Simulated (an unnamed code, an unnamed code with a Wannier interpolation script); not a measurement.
# From a coarse GW mesh to bands everywhere: Cd2SnO4 (Pbam)

G0W0 gives levels on a mesh alone; what do the bands of Cd2SnO4 (Pbam) look like between the points?

Main program and level: unnamed code; LDA, Wannier functions and G0W0, plane waves, PAW.

### 1. Set-up

It takes space group Pbam (No. 55, orthorhombic). Conventional cell: a = 5.546 Å, b = 9.888 Å, c = 3.193 Å, α = 90.00°, β = 90.00°, γ = 90.00°. Nearest to Cd lie 6 O at 2.25 to 2.40 Å. Nearest to Sn lie 6 O at 2.05 to 2.10 Å. Nearest to O lie 1 Sn at 2.05 Å and 4 Cd at 2.32 to 2.34 Å. O has 2 Sn at 2.10 Å and 2 Cd at 2.25 to 2.40 Å nearest. Farther neighbours and most contacts between anions are not listed.

Geometry: measured cell, ions relaxed with LDA. The runs that relaxed it are not among those shown. The default PAW set here is soft_2. Its files were made with PBE.

### 2. LDA bands

The cheap functional maps the bands first; the places of the edges decide which points the dearer methods must see.

This step: DFT, LDA, plane waves, PAW.

input.yaml

```yaml
crystal:
  lattice:
    - [5.546, 0.0, 0.0]
    - [0.0, 9.888, 0.0]
    - [0.0, 0.0, 3.193]
  atoms:
    - { symbol: Cd, position: [0.0595337399, 0.3236745959, 0.5] }
    - { symbol: Cd, position: [0.9404662601, 0.6763254041, 0.5] }
    - { symbol: Cd, position: [0.5595337399, 0.1763254041, 0.5] }
    - { symbol: Cd, position: [0.4404662601, 0.8236745959, 0.5] }
    - { symbol: Sn, position: [0.0, 0.0, 0.0] }
    - { symbol: Sn, position: [0.5, 0.5, 0.0] }
    - { symbol: O, position: [0.3653603451, 0.3066504116, 0.0] }
    - { symbol: O, position: [0.6346396549, 0.6933495884, 0.0] }
    - { symbol: O, position: [0.8653603451, 0.1933495884, 0.0] }
    - { symbol: O, position: [0.1346396549, 0.8066504116, 0.0] }
    - { symbol: O, position: [0.2371646379, 0.0382866214, 0.5] }
    - { symbol: O, position: [0.7628353621, 0.9617133786, 0.5] }
    - { symbol: O, position: [0.7371646379, 0.4617133786, 0.5] }
    - { symbol: O, position: [0.2628353621, 0.5382866214, 0.5] }
kpoints:
  mp_grid: { grid: [4, 2, 4] }
  band_path:
    path:
      - [[0.0, 0.0, 0.0], [0.5, 0.0, 0.0], [0.5, 0.5, 0.0], [0.0, 0.5, 0.0], [0.0, 0.0, 0.0], [0.0, 0.0, 0.5], [0.5, 0.0, 0.5], [0.5, 0.5, 0.5], [0.0, 0.5, 0.5], [0.0, 0.0, 0.5]]
      - [[0.5, 0.0, 0.0], [0.5, 0.0, 0.5]]
      - [[0.0, 0.5, 0.0], [0.0, 0.5, 0.5]]
      - [[0.5, 0.5, 0.0], [0.5, 0.5, 0.5]]
    npoints: 10
hamiltonian:
  xc: lda
scf:
  occupations: { method: fermi_dirac, width: 0.02 }
  n_extra_bands: 93
output:
  eigenvalues: true
  fatbands: true
  write_density: true
  write_potential: true
  elf: true
  volumetric_format: npy
```

Run with:

```sh
$ dft run input.yaml --threads 3 --pin off --max-ram 92160MiB --backend cuda --events-out ev --progress --plain --runs-dir out --devices 1 --max-vram 13GiB  # rebuilt from the run's record
```

Numbers of over 12 decimals in the logs are rounded to 6 here.

Output:

```text
scf.n_extra_bands = 93 over 78 filled bands (N_el = 156.0): the run solves 171 bands
GPUs: using 1 of 1 available (devices: 1).
Engine: dft, x86_64-unknown-linux-gnu
Pseudopotentials: kind: paw
Pseudopotential: Cd, paw, valence charge 20, recommended cutoff 420 eV (normal), Cd.paw
Pseudopotential: Sn, paw, valence charge 14, recommended cutoff 420 eV (normal), Sn.paw
Pseudopotential: O, paw, valence charge 6, recommended cutoff 420 eV (normal), O.paw
Functional definition: SPW92
  exchange = slater_x
  correlation = pw_c
device memory: the entry about to start is reckoned to put 6.3 GiB on a device that reports 64.9 GiB free (of which the cap on the GPU budget leaves the run 13.0 GiB)
GPU FFT provider: cuFFT
GPU libraries: cuBLAS 13.8.2, cuFFT 12.4.0, cuSOLVER 12.3.4
Crystal: 14 atoms, lattice volume = 175.100 Å³
Basis set: ecut = 420 eV, 3441 PW (Γ)
Bands: 171, of which v1, the nominal top of the filled ones, is band 78 counted from 1 (77 counted from 0)
Symmetry: 8 space group operations
Space group: Pbam (ITA 55), of the structure as read, at distance tolerance 5.6e-5 Å
k-points: 18 of 32
Non-local potential: Cd, projectors of the file, l = 0: 3, l = 1: 2, l = 2: 2, l = 3: 1
Non-local potential: Sn, projectors of the file, l = 0: 2, l = 1: 2, l = 2: 2, l = 3: 2
Non-local potential: O, projectors of the file, l = 0: 2, l = 1: 2, l = 2: 1
PAW form: soft (Blöchl's): semilocal exchange-correlation on the pseudo side does not see the compensation charge
PAW frozen core: Cd, regenerated for the run's functional, and the local potential with it (the file was generated under x = pbe(κ = 0.804, μ = 0.219515), c = pbe(β = 0.066725))
PAW frozen core: Sn, regenerated for the run's functional, and the local potential with it (the file was generated under x = pbe(κ = 0.804, μ = 0.219515), c = pbe(β = 0.066725))
PAW frozen core: O, regenerated for the run's functional, and the local potential with it (the file was generated under x = pbe(κ = 0.804, μ = 0.219515), c = pbe(β = 0.066725))
PAW one-centre angular grid: Cd, 590 points (default); XC on 64 Gauss nodes
PAW one-centre angular grid: Sn, 590 points (default); XC on 64 Gauss nodes
PAW one-centre angular grid: O, 110 points (default); XC on 64 Gauss nodes
Initial density: superposition of atomic densities (neutral atoms: chi_scale 0, normalization atom), corrected by the library's trained network
Initial wavefunctions: pseudopotential atomic-orbital guess
GPU buffer pool allocated for 69120 grid points (all kernels)
GPU transforms: local potential and band sums: pruned to the plane-wave sphere, on 40×72×24
Functional: x = slater, c = lda
SCF iter   1: F=—  HF=-48671.877098 eV  |F-HF|=—  |Δ(HF+E_count)|=         —  Δρ=1.98e-2  dr2=5.85e-1  ethr=1.77e-3  ⟨swp⟩=6.0  Hψ=14046  notcnv=0  defer=858
preconditioner: auto → Resta (q_TF=auto, 2.676 Å⁻¹)  ε∞=2.2  [insulator: Δε(μ)=0.326 eV  Ē_g=29.000 eV  σ=0.020 eV  W_gap=1.00  n_scr=62 (ndim 8)  ℏωp=31.2 eV  f_vac=0.037  D(μ)=0.00/eV (n_scr^D=0)  ε∞_Penn≈2.2]
SCF iter   2: F=—  HF=-48671.715628 eV  |F-HF|=—  |Δ(HF+E_count)|=   1.61e-1  Δρ=6.21e-3  dr2=3.05e-2  ethr=3.75e-4  ⟨swp⟩=2.6  Hψ=4257  notcnv=0  defer=1545
SCF iter   3: F=—  HF=-48671.708083 eV  |F-HF|=—  |Δ(HF+E_count)|=   7.54e-3  Δρ=2.10e-3  dr2=4.25e-3  ethr=1.95e-5  ⟨swp⟩=2.1  Hψ=2584  notcnv=0  defer=1545
SCF iter   4: F=—  HF=-48671.707642 eV  |F-HF|=—  |Δ(HF+E_count)|=   4.41e-4  Δρ=7.79e-4  dr2=5.78e-4  ethr=2.73e-6  ⟨swp⟩=2.1  Hψ=2235  notcnv=0  defer=1545
SCF iter   5: F=—  HF=-48671.708288 eV  |F-HF|=—  |Δ(HF+E_count)|=   6.46e-4  Δρ=1.08e-4  dr2=1.22e-5  ethr=3.70e-7  ⟨swp⟩=2.2  Hψ=2162  notcnv=0  defer=1545
SCF iter   6: F=—  HF=-48671.706884 eV  |F-HF|=—  |Δ(HF+E_count)|=   1.40e-3  Δρ=2.75e-5  dr2=8.65e-7  ethr=7.82e-9  ⟨swp⟩=2.1  Hψ=2492  notcnv=0  defer=1545
SCF iter   7: F=—  HF=-48671.706884 eV  |F-HF|=—  |Δ(HF+E_count)|=   5.12e-7  Δρ=2.96e-5  dr2=1.45e-6  ethr=6.41e-11  ⟨swp⟩=12.6  Hψ=19606  notcnv=0
SCF iter   8: F=-48671.706884 eV  HF=-48671.706884 eV  |F-HF|=1.05e-8  |Δ(HF+E_count)|=   2.77e-7  Δρ=3.10e-6  dr2=1.74e-8  ethr=6.41e-11  ⟨swp⟩=1.9  Hψ=5740  notcnv=0
SCF 1 converged in 8 iterations: F = -48671.706884 eV  dr2 = 1.74e-8
[...]
device memory: the entry about to start is reckoned to put 5.4 GiB on a device that reports 62.7 GiB free (of which the cap on the GPU budget leaves the run 13.0 GiB)
NSCF: frozen V_eff on 124 k-points
SCF converged after 8 iterations
Free energy (F): -48671.706884 eV
Harris-Foulkes:  -48671.706884 eV  (|F-HF|=1.05e-8)
Internal energy: -48671.706884 eV  (E = F + TS)
E sigma→0 (E₀):  -48671.706884 eV
Entropy (-TS):   -0.000000 eV (-0.000 meV/atom)
Fermi energy:    11.168170 eV
--- Per-component energies (eV) ---
  E_band       = -1588.017082
  E_kinetic    = 3794.875772
  E_local      = -15612.563367  (includes V_loc(G=0)·N_el)
  E_nonlocal   = 522.392634
  E_hartree    = 7371.201333
  E_xc         = -2033.125751
  E_vxc        = -1821.469406  (∫ρ·V_xc dr)
  E_paw        = -24983.975030  (= ΣΔE_a)
  E_vpaw       = -3213.681370  (= ΣTr[D̂ρ^β])
  E_aug_tail   = 0.019694  (compensation charges beyond the density's cutoff)
  E_ewald      = -17735.223612
  E_core_change = 4.691444  (= ΣΔE_core)
  E_smearing   = -0.000000  (= −TS)
  E_closure    = 0.000000  (closes the sum)
  Σ components = -48671.706884   (vs F -48671.706884, Δ=0.00e0)
--- Band table (eV; the first three rows and the last of 18) ---
  k-point 0: bands = [... 74 lower, 10.1737, 10.7124, 10.8543, 10.8819, 11.4046, 14.6367, 14.7447, 16.1745, ... 89 higher]
  k-point 1: bands = [... 74 lower, 10.3531, 10.5899, 10.6434, 10.7968, 13.8896, 15.5555, 15.6015, 16.6765, ... 89 higher]
  k-point 2: bands = [... 74 lower, 10.4498, 10.6131, 10.8969, 10.9006, 16.0336, 16.1977, 16.3999, 16.4952, ... 89 higher]
  k-point 17: bands = [... 74 lower, 10.4140, 10.4140, 10.5598, 10.5598, 16.4266, 16.4266, 16.7757, 16.7757, ... 89 higher]
```

It took 13 s on 1 × NVIDIA H100 80GB HBM3 (shared by 6 runs) with 3 threads of AMD EPYC 7R13 (Zen 3), shared host; peak memory 1.2 GiB.

The column dr2 measures how far the density is from self-consistency, as an energy; F and HF (Harris–Foulkes) agree once it is small.

Numbers from this step:

* filled bands: 78
* gap: 0.5026 eV
* valence top at: k = (0.000, 0.350, 0.500)
* conduction bottom at: Γ
* least direct gap: 0.5227 eV

The gap is indirect, with the least direct gap 0.02 eV higher.

Valence density in the ab plane at fractional z = 0.500, with atoms of Cd and O within 0.2 Å of it. It is the smooth field of the valence electrons, not physical close to the nuclei.

Values in e/Å³, 24 rows by 15 columns, each cell a mean:
```
 0  0  1  1  1  1  0  0  0  1  4  7  5  2  0
 0  0  0  0  0  0  1  1  0  1  2  5  4  1  0
 0  0  0  0  1  2  6  5  2  1  1  1  1  0  0
 0  0  0  0  1  8 19 17  5  1  0  0  0  0  0
 0  0  0  0  1  7 18 16  5  1  0  0  0  0  0
 1  0  0  0  0  2  5  5  2  0  0  0  0  1  2
 6  1  0  0  0  0  1  1  0  0  0  0  2  8 12
12  2  0  0  0  0  0  0  0  0  0  1  4 15 23
 7  1  0  0  0  0  0  0  0  0  0  0  2  9 13
 1  1  1  2  2  1  0  0  0  0  0  0  1  2  2
 0  0  2  5  6  3  1  0  0  0  0  1  0  0  0
 0  0  1  5  5  3  1  0  0  1  2  3  2  0  0
 0  0  1  1  1  1  0  0  0  2  5  7  4  1  0
 1  1  0  0  0  0  0  0  0  1  4  5  3  1  0
 5  6  2  1  0  0  0  0  0  0  1  1  1  0  1
16 19  8  1  0  0  0  0  0  0  0  0  0  1  5
16 19  8  1  0  0  0  0  0  0  0  0  0  1  5
 5  5  2  1  0  0  0  1  2  1  0  0  0  0  1
 1  1  0  0  0  0  1  6 12  8  2  0  0  0  0
 0  0  0  0  0  0  2 12 23 16  4  1  0  0  0
 0  0  0  0  0  0  1  7 13  9  2  0  0  0  0
 0  0  1  2  2  1  0  1  2  2  1  0  0  0  0
 0  1  3  6  5  2  0  0  0  0  0  1  0  0  0
 0  1  2  5  5  2  0  0  0  0  2  3  2  1  0
```
Columns run along a (5.5 Å), rows up along b (9.9 Å). Atoms in or near the plane, at fractional coordinates: Cd at (0.06, 0.32), Cd at (0.94, 0.68), Cd at (0.56, 0.18), Cd at (0.44, 0.82), O at (0.24, 0.04), O at (0.76, 0.96), O at (0.74, 0.46), O at (0.26, 0.54).

ELF in the ab plane at fractional z = 0.500, with atoms of Cd and O within 0.2 Å of it. It is the smooth field of the valence electrons, not physical close to the nuclei.

Ten even steps from '_' (0.03) to '@' (0.87), each cell a mean:
```
__--##%%%%++..__::##%%==**%%--
____::--::........++@@##%%%%--
________..--++++::..**%%%%++..
________::**%%%%++::..--::..__
________--**%%%%++::________..
::..____::==++++--..____::----
++--..____..::::..____..--**##
##--..________________..==%%@@
++::..++**==..________..--**##
::..**@@@@%%++..______....----
__==%%##++%%##..__--++**==..__
__==@@%%**%%**..::**%%@@@@**..
__..++%%%%##--__--%%**==%%%%::
......::--::____--%%%%##@@++..
++++--..________..++%%%%**..::
%%%%**--__________..::--....++
%%%%**--________..________::++
++++==::____..::----::____..--
::::..______::++##**==..____..
__________..--##@@%%==..______
__..==**++..::++##**--..______
..++%%@@@@**..::----....______
..**%%++**@@==____..==**++--__
..++%%**%%@@++__..**@@@@%%##::
```
Columns run along a (5.5 Å), rows up along b (9.9 Å). Atoms in or near the plane, at fractional coordinates: Cd at (0.06, 0.32), Cd at (0.94, 0.68), Cd at (0.56, 0.18), Cd at (0.44, 0.82), O at (0.24, 0.04), O at (0.76, 0.96), O at (0.74, 0.46), O at (0.26, 0.54).

(Part 1 of 3 ends here.)

[Paths, hosts, dates, memory and timing lines, banners, echoed tables and standing remarks are left out of the program output.]

[Logs are printed without paths, hosts, clocks, repeated set-up lines and the standing remarks that a program may print on its own settings, such as how far it seeks lower states.]

[Runs of the session that timed out or met a known fault of the program may be left out.]

[Hosts, paths, dates, database ids (printed as entryN), source tags and the programs' standing remarks are cut or masked in the printed files.]
